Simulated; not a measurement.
**GaN (F-43m): C_N, q = +1**

Wanted: the geometry of C_N at charge +1 in GaN (F-43m), and the states that it brings. We take a cell of 54 host atoms with 1 N taken out and 1 C put in.

Method: plane-wave PAW DFT, r2SCAN; relaxation and single points of a defect supercell at fixed charge in a uniform background.

### 1. The starting structure

The cell holds 54 atoms: 27 Ga, 26 N and 1 C. Its edges and angles: a = 9.542 Å, b = 9.542 Å, c = 9.542 Å, α = 60.0°, β = 60.0°, γ = 60.0°. It derives from GaN (space group F-43m). Nearest the centre at fractional (0.417, 0.417, 0.417): C28 at 0.00 Å, Ga29 at 1.95 Å, Ga45 at 1.95 Å, Ga33 at 1.95 Å, Ga27 at 1.95 Å, N46 at 3.18 Å, N34 at 3.18 Å, N16 at 3.18 Å. The cell carries charge +1.

Structure file:

```xyz
54
Lattice="0.0000 6.7473 6.7473 6.7473 0.0000 6.7473 6.7473 6.7473 0.0000" Properties=species:S:1:pos:R:3 pbc="T T T"
Ga    0.0000    0.0000    0.0000
N     1.1245    1.1245    1.1245
Ga    2.2491    2.2491    0.0000
N     3.3736    3.3736    1.1245
Ga    4.4982    4.4982    0.0000
N     5.6227    5.6227    1.1245
Ga    2.2491    0.0000    2.2491
N     3.3736    1.1245    3.3736
Ga    4.4982    2.2491    2.2491
N     5.6227    3.3736    3.3736
Ga    6.7473    4.4982    2.2491
N     7.8718    5.6227    3.3736
Ga    4.4982    0.0000    4.4982
N     5.6227    1.1245    5.6227
Ga    6.7473    2.2491    4.4982
N     7.8718    3.3736    5.6227
Ga    8.9964    4.4982    4.4982
N    10.1209    5.6227    5.6227
Ga    0.0000    2.2491    2.2491
N     1.1245    3.3736    3.3736
Ga    2.2491    4.4982    2.2491
N     3.3736    5.6227    3.3736
Ga    4.4982    6.7473    2.2491
N     5.6227    7.8718    3.3736
Ga    2.2491    2.2491    4.4982
N     3.3736    3.3736    5.6227
Ga    4.4982    4.4982    4.4982
C     5.6227    5.6227    5.6227
Ga    6.7473    6.7473    4.4982
N     7.8718    7.8718    5.6227
Ga    4.4982    2.2491    6.7473
N     5.6227    3.3736    7.8718
Ga    6.7473    4.4982    6.7473
N     7.8718    5.6227    7.8718
Ga    8.9964    6.7473    6.7473
N    10.1209    7.8718    7.8718
Ga    0.0000    4.4982    4.4982
N     1.1245    5.6227    5.6227
Ga    2.2491    6.7473    4.4982
N     3.3736    7.8718    5.6227
Ga    4.4982    8.9964    4.4982
N     5.6227   10.1209    5.6227
Ga    2.2491    4.4982    6.7473
N     3.3736    5.6227    7.8718
Ga    4.4982    6.7473    6.7473
N     5.6227    7.8718    7.8718
Ga    6.7473    8.9964    6.7473
N     7.8718   10.1209    7.8718
Ga    4.4982    4.4982    8.9964
N     5.6227    5.6227   10.1209
Ga    6.7473    6.7473    8.9964
N     7.8718    7.8718   10.1209
Ga    8.9964    8.9964    8.9964
N    10.1209   10.1209   10.1209
```

The host's dielectric constants go in as inputs: 6.00 for the electrons alone, 10.56 with the ions, computed on the host (DFPT, PBEsol, on the r2SCAN cell), and a cell off the functional's own equilibrium shifts the ionic part.

The cell's shortest repeat is 9.5 Å.

The run is spin-polarised, with the moment locked to 2 μB.

### 2. Relaxing the atoms, r2SCAN

Each atom starts 0.05 Å or so off its site in a random direction: a symmetric start keeps its symmetry, and would miss off-centre moves and Jahn–Teller distortions. Forces are taken on a 2×2×2 shifted mesh. The cell holds 1 electron fewer than the neutral one, with a uniform background that keeps it neutral on the whole. The moment is locked at 2 μB to get this spin state; other moments, where tried, are runs of their own.

File qp1_M2.relax/input.yaml:

```yaml
crystal:
  lattice:
    - [0.0, 6.74729083, 6.74729083]
    - [6.74729083, 0.0, 6.74729083]
    - [6.74729083, 6.74729083, 0.0]
  atoms:
    - { symbol: Ga, position: [0.0, 0.0, 0.0] }
    - { symbol: "N", position: [0.08333333, 0.08333333, 0.08333333] }
    - { symbol: Ga, position: [0.0, 0.0, 0.33333333] }
    - { symbol: "N", position: [0.08333333, 0.08333333, 0.41666667] }
    - { symbol: Ga, position: [0.0, 0.0, 0.66666667] }
    - { symbol: "N", position: [0.08333333, 0.08333333, 0.75] }
    - { symbol: Ga, position: [0.0, 0.33333333, 0.0] }
    - { symbol: "N", position: [0.08333333, 0.41666667, 0.08333333] }
    - { symbol: Ga, position: [0.0, 0.33333333, 0.33333333] }
    - { symbol: "N", position: [0.08333333, 0.41666667, 0.41666667] }
    - { symbol: Ga, position: [0.0, 0.33333333, 0.66666667] }
    - { symbol: "N", position: [0.08333333, 0.41666667, 0.75] }
    - { symbol: Ga, position: [0.0, 0.66666667, 0.0] }
    - { symbol: "N", position: [0.08333333, 0.75, 0.08333333] }
    - { symbol: Ga, position: [0.0, 0.66666667, 0.33333333] }
    - { symbol: "N", position: [0.08333333, 0.75, 0.41666667] }
    - { symbol: Ga, position: [0.0, 0.66666667, 0.66666667] }
    - { symbol: "N", position: [0.08333333, 0.75, 0.75] }
    - { symbol: Ga, position: [0.33333333, 0.0, 0.0] }
    - { symbol: "N", position: [0.41666667, 0.08333333, 0.08333333] }
    - { symbol: Ga, position: [0.33333333, 0.0, 0.33333333] }
    - { symbol: "N", position: [0.41666667, 0.08333333, 0.41666667] }
    - { symbol: Ga, position: [0.33333333, 0.0, 0.66666667] }
    - { symbol: "N", position: [0.41666667, 0.08333333, 0.75] }
    - { symbol: Ga, position: [0.33333333, 0.33333333, 0.0] }
    - { symbol: "N", position: [0.41666667, 0.41666667, 0.08333333] }
    - { symbol: Ga, position: [0.33333333, 0.33333333, 0.33333333] }
    - { symbol: C, position: [0.41666667, 0.41666667, 0.41666667] }
    - { symbol: Ga, position: [0.33333333, 0.33333333, 0.66666667] }
    - { symbol: "N", position: [0.41666667, 0.41666667, 0.75] }
    - { symbol: Ga, position: [0.33333333, 0.66666667, 0.0] }
    - { symbol: "N", position: [0.41666667, 0.75, 0.08333333] }
    - { symbol: Ga, position: [0.33333333, 0.66666667, 0.33333333] }
    - { symbol: "N", position: [0.41666667, 0.75, 0.41666667] }
    - { symbol: Ga, position: [0.33333333, 0.66666667, 0.66666667] }
    - { symbol: "N", position: [0.41666667, 0.75, 0.75] }
    - { symbol: Ga, position: [0.66666667, 0.0, 0.0] }
    - { symbol: "N", position: [0.75, 0.08333333, 0.08333333] }
    - { symbol: Ga, position: [0.66666667, 0.0, 0.33333333] }
    - { symbol: "N", position: [0.75, 0.08333333, 0.41666667] }
    - { symbol: Ga, position: [0.66666667, 0.0, 0.66666667] }
    - { symbol: "N", position: [0.75, 0.08333333, 0.75] }
    - { symbol: Ga, position: [0.66666667, 0.33333333, 0.0] }
    - { symbol: "N", position: [0.75, 0.41666667, 0.08333333] }
    - { symbol: Ga, position: [0.66666667, 0.33333333, 0.33333333] }
    - { symbol: "N", position: [0.75, 0.41666667, 0.41666667] }
    - { symbol: Ga, position: [0.66666667, 0.33333333, 0.66666667] }
    - { symbol: "N", position: [0.75, 0.41666667, 0.75] }
    - { symbol: Ga, position: [0.66666667, 0.66666667, 0.0] }
    - { symbol: "N", position: [0.75, 0.75, 0.08333333] }
    - { symbol: Ga, position: [0.66666667, 0.66666667, 0.33333333] }
    - { symbol: "N", position: [0.75, 0.75, 0.41666667] }
    - { symbol: Ga, position: [0.66666667, 0.66666667, 0.66666667] }
    - { symbol: "N", position: [0.75, 0.75, 0.75] }
  host:
    repeats: [3, 3, 3]
    atoms:
      - { symbol: Ga, position: [0.0, 0.0, 0.0] }
      - { symbol: "N", position: [0.25, 0.25, 0.25] }
total_charge: 1
basis:
  ecutwfc: 500
  xc_grid: 2
hamiltonian:
  xc: r2scan
  pseudopotentials: { kind: paw, paw: { folder: soft_1 } }
kpoints:
  mp_grid: { grid: [2, 2, 2], shift: [0.5, 0.5, 0.5] }
magnetization:
  spin_polarized: true
  initial_magnetization: 2
  spin_locking: { lock_magnetization: hard }
scf:
  occupations: { method: fixed }
  max_iter: 60
output:
  forces: true
  charged_corrections:
    epsilon: 6.0
    static_epsilon: 10.56
    defect_position: [0.416667, 0.416667, 0.416667]
relax:
  f_tol: 0.02
  max_steps: 80
  random_displacement: { amplitude: 0.05, seed: 6414 }
checkpoint:
  write: "../qp1_M2.relax.run"
  compress: false
  write_wavefunctions: true
  write_every: 100000
```

Command:

```
dft run input.yaml --threads 4 --pin off --max-ram 15073MiB --backend cpu --events-out ev --progress --plain --runs-dir out
```

Numbers of over 12 decimals in the logs are rounded to 6 here.

The log of the run:

```text
[... repeated set-up lines and file paths are left out, and long positions are rounded to six places ...]
Warning: This run holds its total moment fixed (magnetization.spin_locking.lock_magnetization: hard) and mixes its density by anderson or broyden (scf.mixing.algorithm, typed or taken by auto). [...]
Engine: dft, aarch64-unknown-linux-gnu
Pseudopotentials: kind: paw
Pseudopotential: Ga, paw, valence charge 13, recommended cutoff 500 eV (meta_gga), soft_1/Ga.paw
Pseudopotential: N, paw, valence charge 5, recommended cutoff 500 eV (meta_gga), soft_1/N.paw
Pseudopotential: C, paw, valence charge 4, recommended cutoff 500 eV (meta_gga), soft_1/C.paw
Functional definition: r2SCAN
  parameter k0 = 0.174
  parameter k1 = 0.065
  parameter a1 = 4.9479
  exchange = r2scan_x(k0 = k0, k1 = k1, a1 = a1)
  correlation = r2scan_c
Crystal: 54 atoms, lattice volume = 614.353 Å³
Basis set: ecut = 500 eV, 15593 PW (Γ), exchange–correlation on 144×144×144 points (8 copies of the dense FFT grid, shifted against one another)
Bands: 297, of which v1, the nominal top of the filled ones, is band 242 counted from 1 (241 counted from 0)
Symmetry: 1 space group operations
k-points: 4 of 8 (time reversal used)
Non-local potential: Ga, projectors of the file, l = 0: 2, l = 1: 2, l = 2: 3, l = 3: 1
Non-local potential: N, projectors of the file, l = 0: 2, l = 1: 2, l = 2: 1
Non-local potential: C, projectors of the file, l = 0: 2, l = 1: 2, l = 2: 1
PAW form: soft (Blöchl's): semilocal exchange-correlation on the pseudo side does not see the compensation charge
PAW frozen core: Ga, regenerated for the run's functional (the file was generated under x = pbe(κ = 0.804, μ = 0.219515), c = pbe(β = 0.066725))
PAW frozen core: N, regenerated for the run's functional (the file was generated under x = pbe(κ = 0.804, μ = 0.219515), c = pbe(β = 0.066725))
PAW frozen core: C, regenerated for the run's functional (the file was generated under x = pbe(κ = 0.804, μ = 0.219515), c = pbe(β = 0.066725))
PAW one-centre angular grid: Ga, 590 points (default); XC on 160 Gauss nodes
PAW one-centre angular grid: N, 302 points (default); XC on 160 Gauss nodes
PAW one-centre angular grid: C, 302 points (default); XC on 219 of its mesh's 2255 points in the sphere
Initial density: superposition of atomic densities (chi_scale 0.1, normalization cell, long waves kept (reshape's long-wave potential 0.21 eV rms))
Starting moments: Σ|m| = 2 μB on 54 of 54 sites
Initial wavefunctions: pseudopotential atomic-orbital guess
Functional: x = r2scan, c = r2scan; τ floored in thin density (d = 2e-4 eV/Å³)
SCF iter   1: F=—  HF=-112649.348433 eV  |F-HF|=—  |Δ(HF+E_count)|=         —  Δρ=6.08e-2 (↑5.95e-2 ↓6.08e-2)  dr2=7.56e1  dr2_τ=1.86e0  dr2_m=9.13e-2  M=2.000 μB ∫|m|=2.038 μB  β_m=1.20  ethr=3.10e-3  ⟨swp⟩=4.0  Hψ=6276  notcnv=0  defer=396
preconditioner: auto → Resta (q_TF=auto, 2.622 Å⁻¹)  ε∞=4.4  [insulator: Δε(μ)=0.174 eV  Ē_g=17.812 eV  n_scr=168 (ndim 8)  ℏωp=33.0 eV  f_vac=0.000  ε∞_Penn≈4.4]
spin=Collinear: Resta preconditioning applied to the charge; magnetization (m = ρ↑ − ρ↓) channel mixes plain (no charge-response kernel on spin).
SCF iter   2: F=—  HF=-112636.274875 eV  |F-HF|=—  |Δ(HF+E_count)|=    1.31e1  Δρ=3.90e-2 (↑3.90e-2 ↓3.76e-2)  dr2=2.74e1  dr2_τ=9.96e-2  dr2_m=1.94e-2  M=2.000 μB ∫|m|=2.369 μB  β_m=1.20  ethr=3.10e-3  ⟨swp⟩=2.1  Hψ=4410  notcnv=0  defer=416  κ⁻¹=1.0e0(r=1)
SCF iter   3: F=—  HF=-112633.559229 eV  |F-HF|=—  |Δ(HF+E_count)|=    2.72e0  Δρ=1.82e-2 (↑1.60e-2 ↓1.82e-2)  dr2=4.44e0  dr2_τ=2.88e-2  dr2_m=5.35e-2  M=2.000 μB ∫|m|=2.517 μB  β_m=1.20  ethr=3.10e-3  ⟨swp⟩=2.6  Hψ=3926  notcnv=0  defer=418  κ⁻¹=8.3e-2(r=2)
SCF iter   4: F=—  HF=-112633.406577 eV  |F-HF|=—  |Δ(HF+E_count)|=   1.53e-1  Δρ=1.14e-2 (↑1.14e-2 ↓1.11e-2)  dr2=2.04e0  dr2_τ=1.32e-2  dr2_m=1.51e-3  M=2.000 μB ∫|m|=2.367 μB  β_m=1.20  ethr=9.18e-4  ⟨swp⟩=2.0  Hψ=2625  notcnv=0  defer=414  κ⁻¹=1.6e-2(r=3)
SCF iter   5: F=—  HF=-112633.359740 eV  |F-HF|=—  |Δ(HF+E_count)|=   4.68e-2  Δρ=5.33e-3 (↑3.29e-3 ↓5.33e-3)  dr2=5.95e-1  dr2_τ=6.69e-3  dr2_m=1.63e-2  M=2.000 μB ∫|m|=2.308 μB  β_m=1.20  ethr=4.22e-4  ⟨swp⟩=2.0  Hψ=3186  notcnv=0  defer=422  κ⁻¹=2.2e-3(r=4)
SCF iter   6: F=—  HF=-112633.336471 eV  |F-HF|=—  |Δ(HF+E_count)|=   2.33e-2  Δρ=3.04e-3 (↑2.80e-3 ↓3.04e-3)  dr2=1.55e-1  dr2_τ=1.48e-3  dr2_m=7.36e-4  M=2.000 μB ∫|m|=2.315 μB  β_m=1.20  ethr=1.23e-4  ⟨swp⟩=2.0  Hψ=3180  notcnv=0  defer=424  κ⁻¹=2.0e-3(r=5)
SCF iter   7: F=—  HF=-112633.363276 eV  |F-HF|=—  |Δ(HF+E_count)|=   2.68e-2  Δρ=1.62e-3 (↑1.62e-3 ↓1.41e-3)  dr2=2.42e-2  dr2_τ=1.54e-4  dr2_m=2.53e-4  M=2.000 μB ∫|m|=2.334 μB  β_m=1.20  ethr=3.19e-5  ⟨swp⟩=2.0  Hψ=3724  notcnv=0  defer=424  κ⁻¹=1.6e-4(r=6)
SCF iter   8: F=—  HF=-112633.374831 eV  |F-HF|=—  |Δ(HF+E_count)|=   1.16e-2  Δρ=1.10e-3 (↑9.55e-4 ↓1.10e-3)  dr2=1.06e-2  dr2_τ=5.09e-5  dr2_m=6.00e-5  M=2.000 μB ∫|m|=2.333 μB  β_m=1.20  ethr=5.00e-6  ⟨swp⟩=2.0  Hψ=3262  notcnv=0  defer=424  κ⁻¹=8.2e-5(r=7)
[...]
relax step   3: F+E_penalty+E_count = -112634.70094181 eV  Δ(F+E_penalty+E_count) = -3.684e-1 eV  max|allowed force component| = 6.267e-2 eV/Å  Δτ_max = 0.0508 Å  (9 SCF iters, dr2 threshold 4.75e-5 eV, accepted)
[...]
relax step   4: F+E_penalty+E_count = -112634.70199490 eV  Δ(F+E_penalty+E_count) = -1.053e-3 eV  max|allowed force component| = 1.930e-2 eV/Å  Δτ_max = 0.0034 Å  (9 SCF iters, accepted)
NSCF: frozen V_eff on 4 k-points
the band table was solved once a step of the walk had ended and its energy, with any forces and stress, was formed, with the checks that follow a solve (9182 applications of the Hamiltonian). They found nothing against the state; [...]
iter 1 solved again at ethr=3.22e-12 eV; its pass at ethr=3.10e-3 eV (dr2=1.56e-8 eV) is discarded
SCF iter   1: F=—  HF=-112634.701995 eV  |F-HF|=—  |Δ(HF+E_count)|=         —  Δρ=9.35e-7 (↑8.35e-7 ↓9.35e-7)  dr2=1.57e-8  dr2_τ=1.24e-10  dr2_m=3.26e-10  M=2.000 μB ∫|m|=2.302 μB  β_m=1.20  ethr=3.22e-12  ⟨swp⟩=2.0  Hψ=8520  notcnv=0
SCF iter   2: F=-112634.701995 eV  HF=-112634.701995 eV  |F-HF|=1.55e-8  |Δ(HF+E_count)|=   1.60e-8  Δρ=6.73e-7 (↑6.73e-7 ↓6.47e-7)  dr2=7.78e-9  dr2_τ=4.04e-11  dr2_m=2.71e-11  M=2.000 μB ∫|m|=2.302 μB  ethr=3.22e-12  ⟨swp⟩=2.0  Hψ=4344  notcnv=0
SCF 5 converged in 2 iterations: F = -112634.701995 eV  dr2 = 7.78e-9
NSCF: frozen V_eff on 4 k-points
the band table was solved once a step of the walk had ended and its energy, with any forces and stress, was formed, with the checks that follow a solve (7175 applications of the Hamiltonian). They found nothing against the state; [...]
SCF converged after 2 iterations
Stability not checked: this state was not tested for a lower state beside it, because the mixer in use, unlike msr1, does not test its closes by its own steps (another_mixer; see scf.mixing.algorithm and scf.lower_state_search)
Magnetization: 2.0000 μB (243.0000 up, 241.0000 down)
Absolute magnetization: 2.3016 μB (∫|ρ↑−ρ↓|, with the PAW one-centre terms)
Spin contamination: 0.0101 ħ² per cell (⟨S²⟩ above its minimum at these occupations)
Per-site moments (μB) at R_I (Å): [(0.000171129, 0.802886), (0.017868, 0.801066), (0.00328839, 0.801058), [... 51 left out ...]
Free energy (F): -112634.701995 eV
Harris-Foulkes:  -112634.701995 eV  (|F-HF|=1.55e-8)
Internal energy: -112634.701995 eV  (E = F + TS)
E sigma→0 (E₀):  -112634.701995 eV
Fermi energy:    9.367546 (↑ 9.367546, ↓ 9.309954) eV
--- Per-component energies (eV) ---
  E_band       = -419.074718
  E_kinetic    = 6433.564430
  E_local      = -38100.159369  (includes V_loc(G=0)·N_el)
  E_nonlocal   = -1446.732086
  E_hartree    = 24208.646198
  E_xc         = -3105.211349
  E_vxc        = -3746.443688  (∫ρ·V_xc dr)
  E_paw        = -57781.813583  (= ΣΔE_a)
  E_vpaw       = -12180.728860  (= ΣTr[D̂ρ^β])
  E_aug_tail   = 0.000462  (compensation charges beyond the density's cutoff)
  E_vtau       = 204.131296  (kinetic-family band-sum trace: ∫τ·v_τ [+ j·A + Jᵃ·Aᵃ] dr)
  E_ewald      = -42824.570476
  E_core_change = -18.426223  (= ΣΔE_core)
  E_smearing   = -0.000000  (= −TS)
  E_closure    = 0.000000  (closes the sum)
  E_deformation_potential = 18.107673  (in the stress; not in F)
  Σ components = -112634.701995   (vs F -112634.701995, Δ=0.00e0)
--- Forces (eV/Å), atoms counted from 1 ---
  atom   1  Ga     0.00074622    -0.00335220     0.00226259
  atom   2  N     -0.00026871     0.00188105    -0.00354000
  [... 9 atoms left out ...]
  atom  12  N      0.00202722     0.00183874    -0.00257286
  [... 3 atoms left out ...]
  atom  16  N      0.00529759    -0.00544124     0.00299948
  [... 10 atoms left out ...]
  atom  27  Ga    -0.01229451     0.00139973    -0.01003238
  atom  28  C      0.01931471     0.00482581    -0.00015169
  atom  29  Ga    -0.00298560    -0.01441495    -0.00055537
  atom  30  N      0.00683790     0.00751501    -0.00387256
  [... 2 atoms left out ...]
  atom  33  Ga    -0.00063233     0.00639356     0.00209929
  atom  34  N      0.00524126    -0.00890603     0.00043591
  [... 10 atoms left out ...]
  atom  45  Ga    -0.00614918    -0.00617213     0.01116691
  atom  46  N      0.00226578     0.00212988     0.00131633
  [... 8 atoms left out ...]
  max |Σ_I F_I| component: 7.96e-3 eV/Å
--- Charged-cell corrections in eV (Makov–Payne, q = +1.000 e, ε = 10.560) ---
  F (periodic)     = -112634.701995  (uncorrected; the corrections below are reported, never added to it)
  E_corr1          = +0.231646  (monopole, q²α_M/2εL)
  F Makov-Payne    = -112634.470349  (F + E_corr1; no measured alignment; for a localised charge, not one spread in a band: unchecked)
  no potential alignment in this run, which stands beside a crystal: run the host's input off dft write-host-input, and read the two finished runs by dft place-levels (neither reads a slab, a wire or a sheet, whose cell leaves a vacuum)
--- Band table (eV; the first three rows and the last of 8) ---
  k-point 0 ↑: bands = ["-7.2965", "-6.8361", "-6.6600", "-6.6593", [... 289 left out ...] "18.7297", "18.9127", "19.0485", "20.1256"]
  k-point 1 ↑: bands = ["-7.1137", "-6.9585", "-6.8084", "-6.7325", [... 289 left out ...] "18.4966", "18.5483", "19.1540", "19.3128"]
  [... further k-points left out ...]
--- Relaxed structure (4 steps of the walk, 4 accepted, 0 SCFs on fresh bases) ---
  F+E_penalty+E_count = -112634.70199490 eV   max|allowed force component| = 1.930e-2 eV/Å
  atoms:
    - { symbol: Ga, position: [0.000581, 0.000328, -0.000788] }
    - { symbol: N, position: [0.084111, 0.083842, 0.082669] }
    [... 9 atoms left out ...]
    - { symbol: N, position: [0.082532, 0.417425, 0.750363] }
    [... 3 atoms left out ...]
    - { symbol: N, position: [0.082401, 0.751520, 0.416276] }
    [... 10 atoms left out ...]
    - { symbol: Ga, position: [0.331836, 0.331925, 0.330465] }
    - { symbol: C, position: [0.417820, 0.417374, 0.416170] }
    - { symbol: Ga, position: [0.332122, 0.331717, 0.671677] }
    - { symbol: N, position: [0.417596, 0.417309, 0.750101] }
    [... 2 atoms left out ...]
    - { symbol: Ga, position: [0.331885, 0.672864, 0.330506] }
    - { symbol: N, position: [0.417495, 0.751310, 0.416093] }
    [... 10 atoms left out ...]
    - { symbol: Ga, position: [0.673066, 0.331650, 0.330727] }
    - { symbol: N, position: [0.751623, 0.417266, 0.416105] }
    [... 8 atoms left out ...]
```

Elapsed: 11 min, on 4 threads of Arm Neoverse V1, shared host; peak memory 6.1 GiB; 42 min of CPU time.

Relaxation path:

| step | energy less that of the first step (eV) | largest force component (eV/Å) |
| --- | --- | --- |
| 1 | 0.0000 | 1.4141 |
| 2 | -0.9525 | 0.8716 |
| 3 | -1.3209 | 0.0627 |
| 4 | -1.3220 | 0.0193 |

The atoms that moved most (Å, from the sites as typed, ahead of the random displacement, the mean shift of all atoms taken out):

| atom | dx | dy | dz | length |
| --- | --- | --- | --- | --- |
| Ga27 | -0.028 | -0.030 | -0.028 | 0.049 |
| Ga33 | 0.024 | -0.029 | 0.024 | 0.045 |
| Ga29 | 0.024 | 0.025 | -0.027 | 0.044 |
| Ga45 | -0.028 | 0.025 | 0.024 | 0.044 |
| N40 | -0.009 | 0.009 | -0.004 | 0.014 |
| N16 | 0.009 | -0.009 | -0.004 | 0.014 |
| N32 | -0.004 | -0.009 | 0.009 | 0.013 |
| N44 | -0.009 | -0.003 | 0.009 | 0.013 |

The largest force component ends at 0.0193 eV/Å, within the tolerance of 0.02 eV/Å. The energy fell by 1.32 eV, counted from the randomly displaced start.

Neighbours of C28 at the end:

| atom | distance (Å) |
| --- | --- |
| Ga45 | 1.989 |
| Ga33 | 1.991 |
| Ga29 | 1.991 |
| Ga27 | 2.003 |
| N46 | 3.184 |
| N34 | 3.185 |
| N30 | 3.185 |
| N44 | 3.192 |
| N40 | 3.193 |
| N24 | 3.193 |
| N32 | 3.193 |
| N22 | 3.194 |
| N12 | 3.194 |
| N26 | 3.194 |
| N16 | 3.195 |
| N10 | 3.196 |

[end of part 1 of 2]

[Logs are printed without paths, hosts, clocks, repeated set-up lines and the standing remarks that a program may print on its own settings, such as how far it seeks lower states.]

[Hosts, paths, dates, database ids (printed as entryN), source tags and the programs' standing remarks are cut or masked in the printed files.]

[A defect's name tells the site on which it was built; relaxed atoms can leave that site.]

[For some hosts the program warned that the k-mesh of the response run may be too coarse for force constants and the static dielectric constant; such warnings are not shown here.]
